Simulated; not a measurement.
## H_i (antibonding, by P) in BP (F-43m), charge 0

How does the lattice of BP (F-43m) respond to H_i (antibonding, by P) at charge 0, and which states lie at the filling edge? The model is a cell of 54 host atoms with 1 H put in.

Calculated with an electronic-structure code; plane-wave PAW DFT, r2SCAN; relaxation and single points of a defect supercell.

**1. Set-up**

The cell holds 55 atoms: 27 B, 27 P and 1 H. Cell: a = 9.912 Å, b = 9.912 Å, c = 9.912 Å, α = 60.0°, β = 60.0°, γ = 60.0°. It derives from BP (space group F-43m). Nearest the centre at fractional (0.189, 0.523, 0.523): H55 at 0.00 Å, P10 at 1.47 Å, B17 at 2.07 Å, B29 at 2.07 Å, B33 at 2.07 Å, P46 at 2.27 Å, P8 at 2.27 Å, P4 at 2.27 Å.

Coordinates:

```xyz
55
Lattice="0.0000 7.0087 7.0087 7.0087 0.0000 7.0087 7.0087 7.0087 0.0000" Properties=species:S:1:pos:R:3 pbc="T T T"
B     0.0000    0.0000    0.0000
P     3.5043    3.5043    3.5043
B     2.3362    2.3362    0.0000
P     5.8406    5.8406    3.5043
B     4.6725    4.6725    0.0000
P     8.1768    8.1768    3.5043
B     2.3362    0.0000    2.3362
P     5.8406    3.5043    5.8406
B     4.6725    2.3362    2.3362
P     8.1768    5.8406    5.8406
B     7.0087    4.6725    2.3362
P    10.5130    8.1768    5.8406
B     4.6725    0.0000    4.6725
P     8.1768    3.5043    8.1768
B     7.0087    2.3362    4.6725
P    10.5130    5.8406    8.1768
B     9.3449    4.6725    4.6725
P    12.8493    8.1768    8.1768
B     0.0000    2.3362    2.3362
P     3.5043    5.8406    5.8406
B     2.3362    4.6725    2.3362
P     5.8406    8.1768    5.8406
B     4.6725    7.0087    2.3362
P     8.1768   10.5130    5.8406
B     2.3362    2.3362    4.6725
P     5.8406    5.8406    8.1768
B     4.6725    4.6725    4.6725
P     8.1768    8.1768    8.1768
B     7.0087    7.0087    4.6725
P    10.5130   10.5130    8.1768
B     4.6725    2.3362    7.0087
P     8.1768    5.8406   10.5130
B     7.0087    4.6725    7.0087
P    10.5130    8.1768   10.5130
B     9.3449    7.0087    7.0087
P    12.8493   10.5130   10.5130
B     0.0000    4.6725    4.6725
P     3.5043    8.1768    8.1768
B     2.3362    7.0087    4.6725
P     5.8406   10.5130    8.1768
B     4.6725    9.3449    4.6725
P     8.1768   12.8493    8.1768
B     2.3362    4.6725    7.0087
P     5.8406    8.1768   10.5130
B     4.6725    7.0087    7.0087
P     8.1768   10.5130   10.5130
B     7.0087    9.3449    7.0087
P    10.5130   12.8493   10.5130
B     4.6725    4.6725    9.3449
P     8.1768    8.1768   12.8493
B     7.0087    7.0087    9.3449
P    10.5130   10.5130   12.8493
B     9.3449    9.3449    9.3449
P    12.8493   12.8493   12.8493
H     7.3256    4.9894    4.9894
```

The host's dielectric constants go in as inputs: 9.31 for the electrons alone, 9.42 with the ions, computed on the host (DFPT, PBEsol, on the r2SCAN cell), and a cell off the functional's own equilibrium shifts the ionic part.

The relaxed host is scaled by +3.0 % along all axes; the dielectric constants are those of the unstrained host.

The cell's shortest repeat is 9.9 Å.

The total moment is held at 1 μB.

**2. Geometry, r2SCAN**

Each atom starts 0.05 Å or so off its site in a random direction: a symmetric start keeps its symmetry, and would miss off-centre moves and Jahn–Teller distortions. Forces are taken on a 2×2×2 shifted mesh. The electron count is odd, so at least one spin is unpaired; this run locks the moment at 1 μB.

The input, q0_M1.relax/input.yaml:

```yaml
crystal:
  lattice:
    - [0.0, 2.33623097, 2.33623097]
    - [2.33623097, 0.0, 2.33623097]
    - [2.33623097, 2.33623097, 0.0]
  atoms:
    - { symbol: B, position: [0.0, 0.0, 0.0] }
    - { symbol: P, position: [0.75, 0.75, 0.75] }
  supercell: [3, 3, 3]
  defects:
    - { interstitial: { symbol: H, position: [0.189277, 0.522611, 0.522611] } }
basis:
  ecutwfc: 500
  xc_grid: 2
hamiltonian:
  xc: r2scan
  pseudopotentials: { kind: paw, paw: { folder: soft_1 } }
kpoints:
  mp_grid: { grid: [2, 2, 2], shift: [0.5, 0.5, 0.5] }
magnetization:
  spin_polarized: true
  initial_magnetization: 1
  spin_locking: { lock_magnetization: hard }
scf:
  occupations: { method: fixed }
  max_iter: 80
output:
  forces: true
  charged_corrections: { epsilon: 9.31, static_epsilon: 9.42 }
relax:
  f_tol: 0.02
  max_steps: 80
  random_displacement: { amplitude: 0.05, seed: 3116 }
checkpoint:
  write: "../q0_M1.relax.run"
  compress: false
  write_wavefunctions: true
  write_every: 100000
```

Command:

```
$ dft run input.yaml --threads 4 --pin off --max-ram 7536MiB --backend cpu --events-out ev --progress --plain --runs-dir out
```

Numbers of over 12 decimals in the logs are rounded to 6 here.

The program printed:

```text
[... repeated set-up lines and file paths are left out, and long positions are rounded to six places ...]
Warning: This run holds its total moment fixed (magnetization.spin_locking.lock_magnetization: hard) and mixes its density by anderson or broyden (scf.mixing.algorithm, typed or taken by auto). [...]
Engine: dft, x86_64-unknown-linux-gnu
Pseudopotentials: kind: paw
Pseudopotential: B, paw, valence charge 3, recommended cutoff 500 eV (meta_gga), soft_1/B.paw
Pseudopotential: P, paw, valence charge 5, recommended cutoff 500 eV (meta_gga), soft_1/P.paw
Pseudopotential: H, paw, valence charge 1, recommended cutoff 500 eV (meta_gga), soft_1/H.paw
Functional definition: r2SCAN
  parameter k0 = 0.174
  parameter k1 = 0.065
  parameter a1 = 4.9479
  exchange = r2scan_x(k0 = k0, k1 = k1, a1 = a1)
  correlation = r2scan_c
Crystal: 55 atoms, lattice volume = 688.559 Å³
Basis set: ecut = 500 eV, 17477 PW (Γ), exchange–correlation on 150×150×150 points (8 copies of the dense FFT grid, shifted against one another)
Bands: 164, of which v1, the nominal top of the filled ones, is band 109 counted from 1 (108 counted from 0)
Symmetry: 1 space group operations
k-points: 4 of 8 (time reversal used)
Non-local potential: B, projectors of the file, l = 0: 2, l = 1: 2, l = 2: 1
Non-local potential: P, projectors of the file, l = 0: 2, l = 1: 2, l = 2: 1
Non-local potential: H, projectors of the file, l = 0: 2, l = 1: 1
PAW form: soft (Blöchl's): semilocal exchange-correlation on the pseudo side does not see the compensation charge
PAW frozen core: B, regenerated for the run's functional (the file was generated under x = pbe(κ = 0.804, μ = 0.219515), c = pbe(β = 0.066725))
PAW frozen core: P, regenerated for the run's functional (the file was generated under x = pbe(κ = 0.804, μ = 0.219515), c = pbe(β = 0.066725))
PAW one-centre angular grid: B, 302 points (default); XC on 223 of its mesh's 2233 points in the sphere
PAW one-centre angular grid: P, 302 points (default); XC on 160 Gauss nodes
PAW one-centre angular grid: H, 302 points (default); XC on 160 Gauss nodes
Initial density: superposition of atomic densities (chi_scale 0.1, normalization cell)
Starting moments: Σ|m| = 1 μB on 55 of 55 sites
Initial wavefunctions: pseudopotential atomic-orbital guess
Functional: x = r2scan, c = r2scan; τ floored in thin density (d = 2e-4 eV/Å³)
SCF iter   1: F=—  HF=-24766.872384 eV  |F-HF|=—  |Δ(HF+E_count)|=         —  Δρ=3.73e-2 (↑3.73e-2 ↓3.67e-2)  dr2=3.96e1  dr2_τ=1.10e0  dr2_m=8.46e-2  M=1.000 μB ∫|m|=1.006 μB  β_m=1.20  ethr=3.10e-3  ⟨swp⟩=5.5  Hψ=4808  notcnv=0  defer=413
preconditioner: auto → Resta (q_TF=auto, 2.251 Å⁻¹)  ε∞=4.5  [insulator: Δε(μ)=0.369 eV  Ē_g=11.154 eV  n_scr=136 (ndim 8)  ℏωp=20.8 eV  f_vac=0.000  ε∞_Penn≈4.5]
spin=Collinear: Resta preconditioning applied to the charge; magnetization (m = ρ↑ − ρ↓) channel mixes plain (no charge-response kernel on spin).
SCF iter   2: F=—  HF=-24762.020698 eV  |F-HF|=—  |Δ(HF+E_count)|=    4.85e0  Δρ=2.57e-2 (↑2.57e-2 ↓2.56e-2)  dr2=1.79e1  dr2_τ=3.73e-2  dr2_m=3.86e-3  M=1.000 μB ∫|m|=1.111 μB  β_m=1.20  ethr=3.10e-3  ⟨swp⟩=2.5  Hψ=2071  notcnv=0  defer=407  κ⁻¹=1.0e0(r=1)
SCF iter   3: F=—  HF=-24759.899678 eV  |F-HF|=—  |Δ(HF+E_count)|=    2.12e0  Δρ=9.70e-3 (↑9.59e-3 ↓9.70e-3)  dr2=2.30e0  dr2_τ=8.20e-3  dr2_m=3.24e-3  M=1.000 μB ∫|m|=1.228 μB  β_m=1.20  ethr=3.10e-3  ⟨swp⟩=2.5  Hψ=1852  notcnv=0  defer=404  κ⁻¹=6.5e-2(r=2)
SCF iter   4: F=—  HF=-24759.885087 eV  |F-HF|=—  |Δ(HF+E_count)|=   1.46e-2  Δρ=4.61e-3 (↑4.61e-3 ↓4.61e-3)  dr2=6.19e-1  dr2_τ=1.55e-3  dr2_m=4.76e-4  M=1.000 μB ∫|m|=1.193 μB  β_m=1.20  ethr=1.06e-3  ⟨swp⟩=3.5  Hψ=1718  notcnv=0  defer=426  κ⁻¹=9.2e-3(r=3)
SCF iter   5: F=—  HF=-24759.857314 eV  |F-HF|=—  |Δ(HF+E_count)|=   2.78e-2  Δρ=9.87e-4 (↑9.87e-4 ↓9.87e-4)  dr2=1.35e-2  dr2_τ=3.46e-4  dr2_m=1.42e-3  M=1.000 μB ∫|m|=1.142 μB  β_m=1.20  ethr=2.85e-4  ⟨swp⟩=2.5  Hψ=1662  notcnv=0  defer=428  κ⁻¹=2.4e-4(r=4)
SCF iter   6: F=—  HF=-24759.866976 eV  |F-HF|=—  |Δ(HF+E_count)|=   9.66e-3  Δρ=6.41e-4 (↑6.41e-4 ↓6.22e-4)  dr2=5.28e-3  dr2_τ=1.42e-4  dr2_m=5.89e-5  M=1.000 μB ∫|m|=1.169 μB  β_m=1.20  ethr=6.22e-6  ⟨swp⟩=3.5  Hψ=2046  notcnv=0  defer=428  κ⁻¹=1.3e-4(r=5)
SCF iter   7: F=—  HF=-24759.868993 eV  |F-HF|=—  |Δ(HF+E_count)|=   2.02e-3  Δρ=3.43e-4 (↑3.42e-4 ↓3.43e-4)  dr2=1.48e-3  dr2_τ=3.60e-5  dr2_m=4.72e-5  M=1.000 μB ∫|m|=1.174 μB  β_m=1.20  ethr=2.43e-6  ⟨swp⟩=2.0  Hψ=1477  notcnv=0  defer=428  κ⁻¹=4.6e-5(r=6)
SCF iter   8: F=—  HF=-24759.870364 eV  |F-HF|=—  |Δ(HF+E_count)|=   1.37e-3  Δρ=5.67e-5 (↑4.65e-5 ↓5.67e-5)  dr2=6.77e-5  dr2_τ=6.62e-7  dr2_m=2.03e-6  M=1.000 μB ∫|m|=1.170 μB  β_m=1.20  ethr=6.81e-7  ⟨swp⟩=2.5  Hψ=1825  notcnv=0  defer=428  κ⁻¹=2.7e-6(r=7)
SCF iter   9: F=—  HF=-24759.870372 eV  |F-HF|=—  |Δ(HF+E_count)|=   8.16e-6  Δρ=2.46e-5 (↑2.46e-5 ↓2.34e-5)  dr2=1.54e-5  dr2_τ=3.64e-7  dr2_m=1.06e-7  M=1.000 μB ∫|m|=1.168 μB  β_m=1.20  ethr=3.12e-8  ⟨swp⟩=2.0  Hψ=1859  notcnv=0  defer=428  κ⁻¹=9.1e-7(r=8)
SCF iter  10: F=—  HF=-24759.870365 eV  |F-HF|=—  |Δ(HF+E_count)|=   7.16e-6  Δρ=9.00e-6 (↑8.84e-6 ↓9.00e-6)  dr2=1.17e-6  dr2_τ=1.21e-7  dr2_m=7.21e-8  M=1.000 μB ∫|m|=1.168 μB  β_m=1.20  ethr=4.61e-9  ⟨swp⟩=4.4  Hψ=3605  notcnv=0  κ⁻¹=1.5e-7(r=8)
SCF iter  11: F=-24759.870363 eV  HF=-24759.870363 eV  |F-HF|=3.97e-7  |Δ(HF+E_count)|=   1.38e-6  Δρ=4.75e-6 (↑4.75e-6 ↓4.41e-6)  dr2=3.10e-7  dr2_τ=3.78e-8  dr2_m=4.75e-9  M=1.000 μB ∫|m|=1.168 μB  ethr=5.41e-10  ⟨swp⟩=3.0  Hψ=3080  notcnv=0
SCF 1 converged in 11 iterations: F = -24759.870363 eV  dr2 = 3.10e-7
  greatest PAW one-centre occupation: 0.762 electrons in one spin orbital (limit 2), on the P atom at site 7 (counted from 0), in its partial waves of l = 0
relax step   1: F+E_penalty+E_count = -24759.87036289 eV  Δ(F+E_penalty+E_count) = +0.000e0 eV  max|allowed force component| = 1.476e0 eV/Å  Δτ_max = 0.0000 Å  (11 SCF iters, dr2 threshold 1.00e-5 eV, accepted)
[... the SCF cycles and remarks between the steps are left out from here to the last step ...]
relax step   2: F+E_penalty+E_count = -24760.93153000 eV  Δ(F+E_penalty+E_count) = -1.061e0 eV  max|allowed force component| = 6.313e-1 eV/Å  Δτ_max = 0.1275 Å  (8 SCF iters, dr2 threshold 1.00e-4 eV, accepted)
relax step   3: F+E_penalty+E_count = -24761.26904881 eV  Δ(F+E_penalty+E_count) = -3.375e-1 eV  max|allowed force component| = 1.372e-1 eV/Å  Δτ_max = 0.0551 Å  (8 SCF iters, dr2 threshold 2.49e-5 eV, accepted)
[...]
SCF iter   2: F=—  HF=-24761.278905 eV  |F-HF|=—  |Δ(HF+E_count)|=   9.40e-3  Δρ=5.40e-4 (↑4.94e-4 ↓5.40e-4)  dr2=5.41e-3  dr2_τ=1.19e-5  dr2_m=8.26e-5  M=1.000 μB ∫|m|=1.185 μB  β_m=1.20  ethr=3.90e-6  ⟨swp⟩=3.9  Hψ=2351  notcnv=0  defer=427  κ⁻¹=1.0e0(r=1)
SCF iter   3: F=—  HF=-24761.279215 eV  |F-HF|=—  |Δ(HF+E_count)|=   3.10e-4  Δρ=3.37e-4 (↑3.26e-4 ↓3.37e-4)  dr2=2.16e-3  dr2_τ=5.19e-6  dr2_m=5.38e-6  M=1.000 μB ∫|m|=1.184 μB  β_m=1.20  ethr=2.49e-6  ⟨swp⟩=3.0  Hψ=1733  notcnv=0  defer=427  κ⁻¹=2.0e-1(r=2)
SCF iter   4: F=—  HF=-24761.279269 eV  |F-HF|=—  |Δ(HF+E_count)|=   5.41e-5  Δρ=9.59e-5 (↑7.53e-5 ↓9.59e-5)  dr2=1.39e-4  dr2_τ=7.79e-7  dr2_m=1.19e-5  M=1.000 μB ∫|m|=1.183 μB  β_m=1.20  ethr=9.97e-7  ⟨swp⟩=2.5  Hψ=1814  notcnv=0  defer=427  κ⁻¹=1.8e-2(r=3)
SCF iter   5: F=—  HF=-24761.279396 eV  |F-HF|=—  |Δ(HF+E_count)|=   1.27e-4  Δρ=4.79e-5 (↑4.74e-5 ↓4.79e-5)  dr2=5.69e-5  dr2_τ=1.23e-7  dr2_m=5.87e-7  M=1.000 μB ∫|m|=1.183 μB  β_m=1.20  ethr=6.42e-8  ⟨swp⟩=2.6  Hψ=1814  notcnv=0  defer=427  κ⁻¹=5.8e-3(r=4)
SCF iter   6: F=—  HF=-24761.279202 eV  |F-HF|=—  |Δ(HF+E_count)|=   1.94e-4  Δρ=1.79e-5 (↑1.79e-5 ↓1.74e-5)  dr2=6.20e-6  dr2_τ=4.14e-8  dr2_m=3.76e-7  M=1.000 μB ∫|m|=1.183 μB  β_m=1.20  ethr=2.62e-8  ⟨swp⟩=2.5  Hψ=1993  notcnv=0  defer=427  κ⁻¹=1.1e-3(r=5)
SCF iter   7: F=—  HF=-24761.279206 eV  |F-HF|=—  |Δ(HF+E_count)|=   4.09e-6  Δρ=7.69e-6 (↑6.74e-6 ↓7.69e-6)  dr2=1.28e-6  dr2_τ=5.64e-9  dr2_m=2.59e-8  M=1.000 μB ∫|m|=1.183 μB  β_m=1.20  ethr=2.86e-9  ⟨swp⟩=2.0  Hψ=1805  notcnv=0  defer=427  κ⁻¹=1.6e-4(r=6)
SCF iter   8: F=—  HF=-24761.279207 eV  |F-HF|=—  |Δ(HF+E_count)|=   5.61e-7  Δρ=3.54e-6 (↑3.54e-6 ↓3.50e-6)  dr2=2.23e-7  dr2_τ=1.74e-9  dr2_m=1.05e-8  M=1.000 μB ∫|m|=1.184 μB  β_m=1.20  ethr=5.90e-10  ⟨swp⟩=2.6  Hψ=1845  notcnv=0  defer=427  κ⁻¹=3.6e-5(r=7)
SCF iter   9: F=—  HF=-24761.279207 eV  |F-HF|=—  |Δ(HF+E_count)|=   1.84e-7  Δρ=1.57e-6 (↑1.50e-6 ↓1.57e-6)  dr2=3.26e-8  dr2_τ=4.17e-10  dr2_m=1.30e-9  M=1.000 μB ∫|m|=1.184 μB  β_m=1.20  ethr=4.61e-11  ⟨swp⟩=5.4  Hψ=3802  notcnv=0  κ⁻¹=4.6e-6(r=8)
SCF iter  10: F=-24761.279207 eV  HF=-24761.279207 eV  |F-HF|=1.24e-8  |Δ(HF+E_count)|=   4.05e-8  Δρ=8.86e-7 (↑8.50e-7 ↓8.86e-7)  dr2=1.10e-8  dr2_τ=1.20e-10  dr2_m=1.28e-10  M=1.000 μB ∫|m|=1.184 μB  ethr=1.50e-11  ⟨swp⟩=4.5  Hψ=3449  notcnv=0
SCF 6 converged in 10 iterations: F = -24761.279207 eV  dr2 = 1.10e-8
relax step   6: F+E_penalty+E_count = -24761.27920694 eV  Δ(F+E_penalty+E_count) = -2.136e-3 eV  max|allowed force component| = 5.815e-3 eV/Å  Δτ_max = 0.0604 Å  (10 SCF iters, accepted)
NSCF: frozen V_eff on 4 k-points
the band table was solved once a step of the walk had ended and its energy, with any forces and stress, was formed, with the checks that follow a solve (7939 applications of the Hamiltonian). They found nothing against the state; [...]
iter 1 solved again at ethr=5.07e-12 eV; its pass at ethr=3.10e-3 eV (dr2=1.10e-8 eV) is discarded
SCF iter   1: F=—  HF=-24761.279207 eV  |F-HF|=—  |Δ(HF+E_count)|=         —  Δρ=8.86e-7 (↑8.49e-7 ↓8.86e-7)  dr2=1.10e-8  dr2_τ=1.20e-10  dr2_m=1.27e-10  M=1.000 μB ∫|m|=1.184 μB  β_m=1.20  ethr=5.07e-12  ⟨swp⟩=1.0  Hψ=3656  notcnv=0
SCF iter   2: F=-24761.279207 eV  HF=-24761.279207 eV  |F-HF|=7.17e-9  |Δ(HF+E_count)|=   6.68e-9  Δρ=6.61e-7 (↑6.45e-7 ↓6.61e-7)  dr2=6.31e-9  dr2_τ=6.39e-11  dr2_m=9.48e-12  M=1.000 μB ∫|m|=1.184 μB  ethr=5.07e-12  ⟨swp⟩=2.6  Hψ=2242  notcnv=0
SCF 7 converged in 2 iterations: F = -24761.279207 eV  dr2 = 6.31e-9
NSCF: frozen V_eff on 4 k-points
the band table was solved once a step of the walk had ended and its energy, with any forces and stress, was formed, with the checks that follow a solve (4939 applications of the Hamiltonian). They found nothing against the state; [...]
SCF converged after 2 iterations
Stability not checked: this state was not tested for a lower state beside it, because the mixer in use, unlike msr1, does not test its closes by its own steps (another_mixer; see scf.mixing.algorithm and scf.lower_state_search)
Magnetization: 1.0000 μB (109.0000 up, 108.0000 down)
Absolute magnetization: 1.1862 μB (∫|ρ↑−ρ↓|, with the PAW one-centre terms)
Spin contamination: 0.0084 ħ² per cell (⟨S²⟩ above its minimum at these occupations)
Per-site moments (μB) at R_I (Å): [(0.000571864, 0.833911), (0.000951271, 0.833744), (0.00227356, 0.834904), [... 52 left out ...]
Free energy (F): -24761.279207 eV
Harris-Foulkes:  -24761.279207 eV  (|F-HF|=7.17e-9)
Internal energy: -24761.279207 eV  (E = F + TS)
E sigma→0 (E₀):  -24761.279207 eV
Fermi energy:    7.903417 (↑ 7.903417, ↓ 7.853090) eV
--- Per-component energies (eV) ---
  E_band       = 340.694560
  E_kinetic    = 3159.137689
  E_local      = -1803.316709  (includes V_loc(G=0)·N_el)
  E_nonlocal   = 1041.830239
  E_hartree    = 491.870091
  E_xc         = -2710.479150
  E_vxc        = -2900.956916  (∫ρ·V_xc dr)
  E_paw        = -17426.827352  (= ΣΔE_a)
  E_vpaw       = -271.775146  (= ΣTr[D̂ρ^β])
  E_aug_tail   = -0.000062  (compensation charges beyond the density's cutoff)
  E_vtau       = 132.035258  (kinetic-family band-sum trace: ∫τ·v_τ [+ j·A + Jᵃ·Aᵃ] dr)
  E_ewald      = -7510.543271
  E_core_change = -2.950681  (= ΣΔE_core)
  E_smearing   = -0.000000  (= −TS)
  E_closure    = 0.000000  (closes the sum)
  Σ components = -24761.279207   (vs F -24761.279207, Δ=0.00e0)
--- Forces (eV/Å), atoms counted from 1 ---
  atom   1  B     -0.00123016    -0.00176060    -0.00154498
  atom   2  P      0.00113018     0.00019984     0.00033352
  [... 1 atom left out ...]
  atom   4  P     -0.00133030     0.00174990    -0.00090534
  [... 3 atoms left out ...]
  atom   8  P     -0.00133532    -0.00149511     0.00192636
  [... 1 atom left out ...]
  atom  10  P      0.00414823     0.00384864     0.00351594
  atom  11  B      0.00021275     0.00002217    -0.00098481
  [... 3 atoms left out ...]
  atom  15  B      0.00006746    -0.00097554     0.00012646
  [... 1 atom left out ...]
  atom  17  B     -0.00035161    -0.00041034    -0.00085956
  [... 11 atoms left out ...]
  atom  29  B     -0.00063310    -0.00035058    -0.00093876
  [... 3 atoms left out ...]
  atom  33  B     -0.00076407    -0.00105934    -0.00090704
  [... 12 atoms left out ...]
  atom  46  P      0.00174424    -0.00118125    -0.00068169
  [... 8 atoms left out ...]
  atom  55  H      0.00522005     0.00516860     0.00590424
  max |Σ_I F_I| component: 6.18e-3 eV/Å
--- Band table (eV; the first three rows and the last of 8) ---
  k-point 0 ↑: bands = ["-7.3633", "-6.4159", "-5.9176", "-5.7480", [... 156 left out ...] "14.3274", "14.3274", "14.7917", "15.1364"]
  k-point 1 ↑: bands = ["-7.0507", "-6.7193", "-6.3908", "-6.1133", [... 156 left out ...] "14.2250", "14.3102", "14.3217", "14.3689"]
  [... further k-points left out ...]
--- Relaxed structure (6 steps of the walk, 6 accepted, 0 SCFs on fresh bases) ---
  F+E_penalty+E_count = -24761.27920694 eV   max|allowed force component| = 5.815e-3 eV/Å
  atoms:
    - { symbol: B, position: [-0.000366, 0.001103, 9.417633793690352e-5] }
    - { symbol: P, position: [0.249798, 0.251104, 0.250092] }
    [... 1 atom left out ...]
    - { symbol: P, position: [0.250232, 0.249442, 0.584006] }
    [... 3 atoms left out ...]
    - { symbol: P, position: [0.250232, 0.585013, 0.248442] }
    [... 1 atom left out ...]
    - { symbol: P, position: [0.247229, 0.581997, 0.580988] }
    - { symbol: B, position: [-0.000867, 0.333913, 0.667692] }
    [... 3 atoms left out ...]
    - { symbol: B, position: [-0.000866, 0.668701, 0.332907] }
    [... 1 atom left out ...]
    - { symbol: B, position: [-0.004984, 0.670410, 0.669396] }
    [... 11 atoms left out ...]
    - { symbol: B, position: [0.335637, 0.329784, 0.669402] }
    [... 3 atoms left out ...]
    - { symbol: B, position: [0.335633, 0.670406, 0.328788] }
    [... 12 atoms left out ...]
    - { symbol: P, position: [0.914664, 0.585011, 0.584005] }
    [... 8 atoms left out ...]
    - { symbol: H, position: [0.177814, 0.512580, 0.511695] }
```

Run time: 2.7 min. Hardware: 4 threads of Intel Xeon 6975P-C (Granite Rapids), shared host; peak memory 3.9 GiB; 11 min of CPU time.

The steps of the relaxation:

```tsv
step	energy less that of the first step (eV)	largest force component (eV/Å)
1	0.0000	1.4764
2	-1.0612	0.6313
3	-1.3987	0.1372
4	-1.4057	0.0554
5	-1.4067	0.0260
6	-1.4088	0.0058
```

The atoms that moved most (Å, from the sites as typed, ahead of the random displacement, the mean shift of all atoms taken out):

```tsv
atom	dx	dy	dz	length
H55	-0.151	-0.151	-0.152	0.262
P10	-0.030	-0.030	-0.030	0.052
B29	-0.010	0.041	-0.010	0.043
B33	-0.010	-0.010	0.041	0.043
B17	0.041	-0.010	-0.010	0.043
B35	0.012	0.012	0.012	0.021
P4	-0.004	0.012	-0.004	0.013
P46	0.012	-0.004	-0.004	0.013
```

The largest force component ends at 0.0058 eV/Å, within the tolerance of 0.02 eV/Å. The energy fell by 1.41 eV, counted from the randomly displaced start.

Neighbours of H55 at the end:

```tsv
atom	distance (Å)
P10	1.684
P4	2.146
P46	2.146
P8	2.147
B29	2.225
B17	2.225
B33	2.226
B11	2.515
B27	2.515
B15	2.515
```

(Part 1 of 2 ends here.)

[Logs are printed without paths, hosts, clocks, repeated set-up lines and the standing remarks that a program may print on its own settings, such as how far it seeks lower states.]

[Hosts, paths, dates, database ids (printed as entryN), source tags and the programs' standing remarks are cut or masked in the printed files.]

[A defect's name tells the site on which it was built; relaxed atoms can leave that site.]

[For some hosts the program warned that the k-mesh of the response run may be too coarse for force constants and the static dielectric constant; such warnings are not shown here.]
